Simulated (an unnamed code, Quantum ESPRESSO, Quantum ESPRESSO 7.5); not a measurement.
## Work function of Pd(100), 7 layers

Aim: the work function of each face of Pd(100), 7 layers, and how it moves with functional, pseudopotentials and boundary condition.

Main program and level: Quantum ESPRESSO 7.5; plane-wave DFT, PBE, GBRV ultrasoft pseudopotentials (cross-check by the unnamed code with PAW datasets).

**What experiment says.**

For Pd (clean (100) face), “Anisotropic work function of elemental crystals” (2019, arxiv:1902.07811) quotes earlier work: work function (clean (100) face) 5.48 eV.

This is a report of a sequence of runs, with most program output left out.

## 1. Set-up

The cell holds 7 atoms: 7 Pd. Its edges and angles: a = 2.751 Å, b = 2.751 Å, c = 27.670 Å, α = 90.0°, β = 90.0°, γ = 90.0°. It derives from Pd. Vacuum lies along c.

## 2. Relaxing the ions

BFGS moves the free atoms until their forces fall under forc_conv_thr; those flagged 0 0 0 are held.

relax.in

```
&control
  prefix = 'relax'
  outdir = './out'
  pseudo_dir = './pseudo'
  nstep = 40
  forc_conv_thr = 0.001
  calculation = 'relax'
/
&system
  ibrav = 0
  nat = 7
  ntyp = 1
  ecutwfc = 40
  ecutrho = 200
  occupations = 'smearing'
  smearing = 'mv'
  degauss = 0.02
/
&electrons
  conv_thr = 1e-07
  mixing_beta = 0.4
  electron_maxstep = 120
  mixing_mode = 'local-TF'
/
&ions
/
ATOMIC_SPECIES
  Pd  106.4200  pd_pbe_v1.4.uspp.F.UPF
CELL_PARAMETERS angstrom
  2.75064537881567 0.00000000000000 0.00000000000000
  0.00000000000000 2.75064537881567 0.00000000000000
  0.00000000000000 0.00000000000000 27.67000000000000
ATOMIC_POSITIONS crystal
  Pd  0.000000000000 0.000000000000 0.289121792555
  Pd  0.500000000000 0.500000000000 0.359414528370
  Pd  0.000000000000 0.000000000000 0.429707264185 0 0 0
  Pd  0.500000000000 0.500000000000 0.500000000000 0 0 0
  Pd  0.000000000000 0.000000000000 0.570292735815 0 0 0
  Pd  0.500000000000 0.500000000000 0.640585471630
  Pd  0.000000000000 0.000000000000 0.710878207445
K_POINTS automatic
  10 10 1 0 0 0
```

On the command line:

```console
OMP_NUM_THREADS=1 mpirun -n 8 pw.x -nk 4 -in relax.in > relax.out
```

Elapsed: 4.8 min, on 8 MPI ranks of Arm Neoverse V2, shared host; peak memory 0.92 GiB.

The steps of the relaxation:

```
step  energy less that of the first step (eV)  largest force (eV/Å)
   1                                   0.0000                0.2311
   2                                  -0.0027                0.2183
   3                                  -0.0055                0.2034
   4                                  -0.0095                0.1829
   5                                  -0.0149                0.1542
   6                                  -0.0216                0.1128
   7                                  -0.0284                0.0621
   8                                  -0.0319                0.0253
   9                                  -0.0319                0.0174
```

The atoms that moved most (Å):

```
atom     dx     dy      dz  length
 Pd1  0.000  0.000  -0.110   0.110
 Pd7  0.000  0.000   0.110   0.110
 Pd2  0.000  0.000  -0.066   0.066
 Pd6  0.000  0.000   0.066   0.066
```

The relaxation lowers the energy by 5 meV an atom. On the free atoms the largest force ends at 0.017 eV/Å.

This step gave:

| Quantity | Value |
| --- | --- |
| free energy | -18922.8958 eV |
| Fermi energy | 6.641 eV |

The program's own clock; routines nest. Time by routine:

```
     routine  wall time (s)   calls
       PWSCF            290       1
   electrons          285.4       9
     c_bands          233.2     111
     cegterg          195.9     666
       h_psi          122.3    2403
        fftw          105.6  243548
    vloc_psi          94.61    2403
    sum_band          32.94     111
      calbec          21.63    3285
     mix_rho          14.07     111
h_psi:calbec          13.68    2403
  add_vuspsi           13.6    2403
       s_psi          13.57    2403
     cdiaghg           9.19    2349
```

## 3. Self-consistent run

The work function is the vacuum level less the Fermi level, so the run needs a vacuum wide enough for a flat potential.

scf.in

```
&control
  prefix = 'scf'
  outdir = './out'
  pseudo_dir = './pseudo'
  calculation = 'scf'
  tprnfor = .true.
/
&system
  ibrav = 0
  nat = 7
  ntyp = 1
  ecutwfc = 40
  ecutrho = 200
  occupations = 'smearing'
  smearing = 'mv'
  degauss = 0.02
/
&electrons
  conv_thr = 1e-07
  mixing_beta = 0.4
  electron_maxstep = 120
  mixing_mode = 'local-TF'
/
ATOMIC_SPECIES
  Pd  106.4200  pd_pbe_v1.4.uspp.F.UPF
CELL_PARAMETERS angstrom
  2.75064537881567 0.00000000000000 0.00000000000000
  0.00000000000000 2.75064537881567 0.00000000000000
  0.00000000000000 0.00000000000000 27.67000000000000
ATOMIC_POSITIONS crystal
  Pd  0.000000000000 0.000000000000 0.285139742700
  Pd  0.500000000000 0.500000000000 0.357044993000
  Pd  0.000000000000 0.000000000000 0.429707264200
  Pd  0.500000000000 0.500000000000 0.500000000000
  Pd  0.000000000000 0.000000000000 0.570292735800
  Pd  0.500000000000 0.500000000000 0.642955007000
  Pd  0.000000000000 0.000000000000 0.714860257300
K_POINTS automatic
  10 10 1 0 0 0
```

On the command line:

```console
OMP_NUM_THREADS=1 mpirun -n 8 pw.x -nk 4 -in scf.in > scf.out
```

Run time: 41 s. Hardware: 8 MPI ranks; peak memory 0.91 GiB; 5.4 min of CPU time.

The program's own clock; routines nest. Time by routine:

```
     routine  wall time (s)  calls
       PWSCF          40.22      1
   electrons          38.74      1
     c_bands          31.89     14
     cegterg          24.66     84
       h_psi          15.61    406
        fftw          13.39  30814
    vloc_psi          12.01    406
    sum_band           4.37     14
      calbec           2.75    514
     mix_rho            1.8     14
h_psi:calbec           1.78    406
  add_vuspsi           1.77    406
       s_psi           1.76    406
     cdiaghg           1.48    400
```

The run needed 14 iterations to bring the estimated error under 1e-07 Ry; the largest force on any atom, held or free, is 0.37 eV/Å.

## 4. Potential by pp.x

plot_num = 11 writes the bare and Hartree potential. It leaves out exchange and correlation, which fade slowly, so it flattens close to the surface.

pot.in

```
&inputpp
  prefix = 'scf'
  outdir = './out'
  filplot = 'pot.dat'
  plot_num = 11
/
```

On the command line:

```console
OMP_NUM_THREADS=1 mpirun -n 8 pp.x -in pot.in > pot.out
```

The job ended after 0.73 s (8 MPI ranks; peak memory 0.05 GiB).

This step gave:

```
work function of the upper face                                       : 5.123 eV
slope of the potential above                                          : 2.02e-4 eV/Å
upper vacuum line continued to the top atoms, over the Fermi level    : 5.122 eV
work function of the lower face                                       : 5.124 eV
slope of the potential below                                          : -1.41e-4 eV/Å
lower vacuum line continued to the bottom atoms, over the Fermi level : 5.123 eV
```

The potential energy, planar mean oscillates, so the rows of the table below give means over windows of 1.96 Å about each position, cut where the curve ends. Its maxima inside the range that stand out by 2 % of the span (Å: eV): 8.9: -0.792, 10.8: -0.906, 12.9: -1.66, 14.8: -1.66, 16.8: -0.906, 18.8: -0.792. Its minima: 7.8: -9.59, 9.9: -9.71, 11.9: -9.82, 13.8: -9.84, 15.8: -9.82, 17.8: -9.71, 19.8: -9.59.

Electrostatic potential energy of an electron; zero at the Fermi level. Potential energy, planar mean against z; means over each step:

```
z (Å)  potential energy, planar mean (eV)
 0.98                                5.12
 2.94                                5.12
 4.90                                5.08
 6.86                              -0.190
 8.82                               -5.48
10.78                               -5.54
12.74                               -6.05
14.70                               -6.05
16.66                               -5.55
18.62                               -5.50
20.58                               -1.86
22.54                                5.05
24.50                                5.12
26.46                                5.12
```

Electrostatic potential energy in the ca plane at fractional y = 0.000, with atoms of Pd within 0.2 Å of it. With pseudopotentials it is smooth inside the atoms' cores, unlike the true potential.

Values in eV, 5 rows by 16 columns, each cell a mean:
```
 -5   3 -10 -29  -6   3 -13 -28  -3   3 -13 -28  -2   5   5   5
  1   2  -1 -11   0   1  -2 -10   1   2  -2 -10   2   5   5   5
  2   1   2  -1   2   1   1  -1   2   1   1  -1   4   5   5   5
 -1   2  -4 -19  -2   2  -7 -19   0   2  -6 -18   1   5   5   5
 -7   4 -12 -31  -7   3 -16 -30  -4   4 -15 -30  -4   5   5   5
```
Columns run along c (16.0 Å, from fractional 0.32 to 0.90 of the cell; values clipped at the 3rd and 97th percentile), rows up along a (2.8 Å). Atoms in or near the plane, at fractional coordinates: Pd at (0.43, 0.00), Pd at (0.57, 0.00), Pd at (0.71, 0.00).

The vacuum is flat to 0.2 meV/Å, so its level is well defined. Inside the slab the curve depends on the local part of the pseudopotentials; only the vacuum level has a meaning of its own.

## 5. Macroscopic average

average.x takes the planar mean and smooths it over a window of one repeat.

avg.in

```
1
pot.dat
1.0
569
3
3.6755173124
```

On the command line:

```console
OMP_NUM_THREADS=1 average.x < avg.in > avg.out
```

It took 0.51 s on 1 MPI rank; peak memory 0.05 GiB.

Read from the output:

```
average.x's running mean inside the slab, on the run's own zero                  : 0.7528 eV
mean potential by an exact Fourier window inside the slab, on the run's own zero : 0.7515 eV
```

The potential energy (planar mean) oscillates, so the rows of the table below give means over windows of 1.99 Å about each position, cut where the curve ends. Its maxima inside the range that stand out by 2 % of the span (Å: eV): 8.9: -0.820, 10.8: -0.886, 12.9: -1.60, 14.8: -1.60, 16.8: -0.835, 18.8: -0.806. Its minima: 7.9: -9.64, 9.9: -9.70, 11.9: -9.82, 13.9: -9.83, 15.8: -9.81, 17.8: -9.73, 19.8: -9.64.

Electrostatic potential energy of an electron; zero at the Fermi level; window 1.9450 Å. Table of potential energy by z; means over each step:

```
z (Å)  planar mean (eV)  running mean (eV)
 0.99              5.12               5.12
 2.98              5.12               5.12
 4.97              5.07               5.00
 6.96            -0.985             -0.784
 8.95             -5.55              -5.54
10.94             -5.60              -5.65
12.93             -6.10              -6.02
14.92             -6.10              -6.01
16.91             -5.60              -5.64
18.90             -5.54              -5.50
20.89             0.394              0.173
22.88              5.09               5.05
24.87              5.12               5.12
26.86              5.12               5.12
```

Where the running mean is not flat inside, average.x's window, rounded to the grid, doesn't match the spacings there.

## 6. Density by pp.x

plot_num = 0 writes the valence density.

rho.in

```
&inputpp
  prefix = 'scf'
  outdir = './out'
  filplot = 'rho.dat'
  plot_num = 0
/
```

On the command line:

```console
OMP_NUM_THREADS=1 mpirun -n 8 pp.x -in rho.in > rho.out
```

It took 0.73 s on 8 MPI ranks; peak memory 0.06 GiB.

Read from the output:

```
electrons by integration : 112.0 e
```

The valence density, planar mean oscillates, so the rows of the table below give means over windows of 1 Å about each position, cut where the curve ends. Its maxima inside the range that stand out by 2 % of the span (Å: e/Å³): 7.7: 1.76, 8.1: 1.77, 9.7: 1.77, 10.0: 1.78, 11.8: 1.77, 14.0: 1.77, 15.9: 1.77, 17.6: 1.78, 18.0: 1.77, 19.6: 1.77, 19.9: 1.76. Its minima: 7.8: 1.71, 8.9: 0.334, 9.9: 1.74, 10.8: 0.326, 12.9: 0.362, 14.8: 0.362, 16.8: 0.326, 17.8: 1.74, 18.8: 0.334, 19.8: 1.71.

Mean over planes. Valence density, planar mean against z; means over each step:

```
z (Å)  valence density, planar mean (e/Å³)
    4                               7.4e-5
    5                              0.00104
    6                               0.0157
    7                                0.390
    8                                 1.53
    9                                0.596
   10                                 1.53
   11                                0.572
   12                                 1.54
   13                                0.655
   14                                 1.50
   15                                0.708
   16                                 1.43
   17                                0.664
   18                                 1.44
   19                                0.689
   20                                 1.41
   21                                0.121
   22                              0.00632
   23                               4.3e-4
   24                               3.1e-5
```

Valence density in the ca plane at fractional y = 0.000, with atoms of Pd within 0.2 Å of it. It is the smooth field of the valence electrons, not physical close to the nuclei.

Values in units of 1e0 e/Å³, 5 rows by 16 columns, each cell a mean:
```
0.7 0.2 1.4 6.6 0.8 0.2 2.2 6.1 0.5 0.2 2.2 6.1 0.4 0.0 0.0 0.0
0.3 0.2 0.3 1.1 0.3 0.2 0.4 1.0 0.2 0.2 0.4 1.0 0.1 0.0 0.0 0.0
0.2 0.2 0.2 0.3 0.2 0.2 0.2 0.3 0.2 0.2 0.2 0.3 0.1 0.0 0.0 0.0
0.4 0.2 0.6 2.8 0.4 0.2 0.8 2.7 0.3 0.2 0.9 2.6 0.2 0.0 0.0 0.0
1.0 0.1 2.0 5.8 1.0 0.2 3.1 5.2 0.6 0.1 3.0 5.2 0.5 0.0 0.0 0.0
```
Columns run along c (16.0 Å, from fractional 0.32 to 0.90 of the cell), rows up along a (2.8 Å). Atoms in or near the plane, at fractional coordinates: Pd at (0.43, 0.00), Pd at (0.57, 0.00), Pd at (0.71, 0.00).

The density integrates to 112.000 electrons, as the 112 of the input ask.

## 7. Projected density of states

Projections on atomic orbitals tell which layers and orbitals hold the states near the zero of energy.

pdos.in

```
&projwfc
  prefix = 'scf'
  outdir = './out'
  filpdos = 'pdos'
  Emin = -1.359
  Emax = 10.641
  DeltaE = 0.1
  ngauss = 0
  degauss = 0.01
/
```

On the command line:

```console
OMP_NUM_THREADS=1 mpirun -n 8 projwfc.x -in pdos.in > pdos.out
```

Run time: 1.5 s. Hardware: 8 MPI ranks; peak memory 0.05 GiB.

This step gave:

| Quantity | Value |
| --- | --- |
| spilling of the projection | 4.00e-4 |

Projected DOS an atom over height of the atomic layer and energy from the Fermi level. Columns are the atomic layers from the bottom up.

Ten even steps from '0' (0.00 states/eV) to '9' (2.94 states/eV), each cell a mean:
```
0000000
1111111
1111111
6666666
9767679
9655569
9576759
9555559
7666667
6798976
5665665
5645465
5855585
2776772
0367630
0122210
0000000
0000000
0000000
0000000
0000000
0000000
```
Columns: height of the atomic layer (Å) from 7.89 to 19.8; rows upwards: energy from the Fermi level (eV) from -8.00 to 1.50.

The atomic orbitals miss 0.0 % of the occupied states; for empty states the projections can miss much more.

## 8. SCF with pw.x: open boundaries by the effective screening medium

The effective screening medium with bc1 puts vacuum on both sides and removes the images along the normal. The slab must sit about z = 0, symmetry is kept, and the .esm1 file holds the planar potential.

esm.in

```
&control
  prefix = 'esm'
  outdir = './out'
  pseudo_dir = './pseudo'
  calculation = 'scf'
  tprnfor = .true.
/
&system
  ibrav = 0
  nat = 7
  ntyp = 1
  ecutwfc = 40
  ecutrho = 200
  occupations = 'smearing'
  smearing = 'mv'
  degauss = 0.02
  assume_isolated = 'esm'
  esm_bc = 'bc1'
/
&electrons
  conv_thr = 1e-07
  mixing_beta = 0.4
  electron_maxstep = 120
  mixing_mode = 'local-TF'
/
ATOMIC_SPECIES
  Pd  106.4200  pd_pbe_v1.4.uspp.F.UPF
CELL_PARAMETERS angstrom
  2.75064537881567 0.00000000000000 0.00000000000000
  0.00000000000000 2.75064537881567 0.00000000000000
  0.00000000000000 0.00000000000000 27.67000000000000
ATOMIC_POSITIONS crystal
  Pd  0.000000000000 0.000000000000 -0.214860257300
  Pd  0.500000000000 0.500000000000 -0.142955007000
  Pd  0.000000000000 0.000000000000 -0.070292735800
  Pd  0.500000000000 0.500000000000 0.000000000000
  Pd  0.000000000000 0.000000000000 0.070292735800
  Pd  0.500000000000 0.500000000000 0.142955007000
  Pd  0.000000000000 0.000000000000 0.214860257300
K_POINTS automatic
  10 10 1 0 0 0
```

On the command line:

```console
OMP_NUM_THREADS=1 mpirun -n 8 pw.x -nk 4 -in esm.in > esm.out
```

It took 91 s on 8 MPI ranks; peak memory 0.92 GiB.

Read from the output:

| Property | Result |
| --- | --- |
| Fermi energy | -5.124 eV |
| vacuum line at the lower end of the cell, over the Fermi level | 5.124 eV |
| vacuum line at the upper end of the cell, over the Fermi level | 5.124 eV |

The potential energy, planar mean oscillates, so the rows of the table below give means over windows of 1.96 Å about each position, cut where the curve ends. Its maxima inside the range that stand out by 2 % of the span (Å: eV): -5.0: -0.790, -3.0: -0.906, -0.9: -1.66, 0.9: -1.66, 3.0: -0.906, 5.0: -0.790. Its minima: -6.0: -9.59, -3.9: -9.70, -2.0: -9.82, 0.0: -9.84, 2.0: -9.82, 3.9: -9.70, 6.0: -9.59.

Electrostatic potential energy of an electron; zero at the Fermi level. Table of potential energy, planar mean by z; means over each step:

```
 z (Å)  potential energy, planar mean (eV)
-12.86                                5.12
-10.90                                5.12
 -8.94                                5.08
 -6.98                              -0.157
 -5.02                               -5.49
 -3.06                               -5.55
 -1.10                               -6.06
  0.86                               -6.06
  2.82                               -5.56
  4.78                               -5.51
  6.74                               -1.90
  8.70                                5.05
 10.66                                5.12
 12.62                                5.12
```

The vacuum levels are read from the outermost 0.7 Å of the cell on either side.

The run needed 26 iterations to bring the estimated error under 1e-07 Ry; the largest force on any atom, held or free, is 0.36 eV/Å.

The upper level is 5.124 eV against 5.123 eV from the periodic run.

## 9. Ground state: rev-vdW-DF2, GBRV ultrasoft

The geometry stays; functional or pseudopotentials change.

Level of this step: plane-wave DFT, rev-vdW-DF2, GBRV ultrasoft pseudopotentials made under PBE (Quantum ESPRESSO 7.5). input_dft overrides the functional of the files.

gbrv-vdw-df2-b86r.in

```
&control
  prefix = 'gbrv-vdw-df2-b86r'
  outdir = './out'
  pseudo_dir = './pseudo'
  calculation = 'scf'
  tprnfor = .true.
/
&system
  ibrav = 0
  nat = 7
  ntyp = 1
  ecutwfc = 40
  ecutrho = 200
  input_dft = 'vdw-df2-b86r'
  occupations = 'smearing'
  smearing = 'mv'
  degauss = 0.02
/
&electrons
  conv_thr = 1e-07
  mixing_beta = 0.4
  electron_maxstep = 120
  mixing_mode = 'local-TF'
/
ATOMIC_SPECIES
  Pd  106.4200  pd_pbe_v1.4.uspp.F.UPF
CELL_PARAMETERS angstrom
  2.75064537881567 0.00000000000000 0.00000000000000
  0.00000000000000 2.75064537881567 0.00000000000000
  0.00000000000000 0.00000000000000 27.67000000000000
ATOMIC_POSITIONS crystal
  Pd  0.000000000000 0.000000000000 0.285139742700
  Pd  0.500000000000 0.500000000000 0.357044993000
  Pd  0.000000000000 0.000000000000 0.429707264200
  Pd  0.500000000000 0.500000000000 0.500000000000
  Pd  0.000000000000 0.000000000000 0.570292735800
  Pd  0.500000000000 0.500000000000 0.642955007000
  Pd  0.000000000000 0.000000000000 0.714860257300
K_POINTS automatic
  10 10 1 0 0 0
```

On the command line:

```console
OMP_NUM_THREADS=1 mpirun -n 8 pw.x -nk 4 -in gbrv-vdw-df2-b86r.in > gbrv-vdw-df2-b86r.out
```

It took 45 s on 8 MPI ranks; peak memory 1 GiB.

This step gave:

```
free energy  : -18928.0957 eV
Fermi energy : 6.435 eV
```

## 10. Electrostatic potential

gbrv-vdw-df2-b86r.pot.in

```
&inputpp
  prefix = 'gbrv-vdw-df2-b86r'
  outdir = './out'
  filplot = 'gbrv-vdw-df2-b86r.pot.dat'
  plot_num = 11
/
```

On the command line:

```console
OMP_NUM_THREADS=1 mpirun -n 8 pp.x -in gbrv-vdw-df2-b86r.pot.in > gbrv-vdw-df2-b86r.pot.out
```

Wall time 8 s (8 MPI ranks); peak memory 0.45 GiB; 63 s of CPU time.

This step gave:

* work function of the upper face: 5.427 eV
* slope of the potential above: 2.40e-4 eV/Å
* upper vacuum line continued to the top atoms, over the Fermi level: 5.425 eV
* work function of the lower face: 5.427 eV
* slope of the potential below: -1.69e-4 eV/Å
* lower vacuum line continued to the bottom atoms, over the Fermi level: 5.426 eV

The upper face goes from 5.123 eV (PBE, GBRV) to 5.427 eV, a change of +0.303 eV.

## 11. SCF with pw.x: vdW-DF-cx, GBRV ultrasoft

Level of this step: plane-wave DFT, vdW-DF-cx, GBRV ultrasoft pseudopotentials made under PBE (Quantum ESPRESSO 7.5). input_dft overrides the functional of the files.

gbrv-vdw-df-cx.in, as its differences from the input of step 9:

```diff
@@ -1,3 +1,3 @@
 &control
-  prefix = 'gbrv-vdw-df2-b86r'
+  prefix = 'gbrv-vdw-df-cx'
   outdir = './out'
@@ -13,3 +13,3 @@
   ecutrho = 200
-  input_dft = 'vdw-df2-b86r'
+  input_dft = 'vdw-df-cx'
   occupations = 'smearing'
```

On the command line:

```console
OMP_NUM_THREADS=1 mpirun -n 8 pw.x -nk 4 -in gbrv-vdw-df-cx.in > gbrv-vdw-df-cx.out
```

The job ended after 46 s (8 MPI ranks; peak memory 1.1 GiB).

Read from the output:

- free energy: -18915.3414 eV
- Fermi energy: 6.481 eV

(Part 1 of 2 ends here.)

[Logs are printed without paths, hosts, clocks, repeated set-up lines and the standing remarks that a program may print on its own settings, such as how far it seeks lower states.]

[Hosts, paths, dates, database ids (printed as entryN), source tags and the programs' standing remarks are cut or masked in the printed files.]

[Maps of the electrostatic potential energy from the unnamed code leave out the sawtooth potential of an applied field or a dipole correction, so their vacuum need not be flat; planar profiles and work functions include it.]
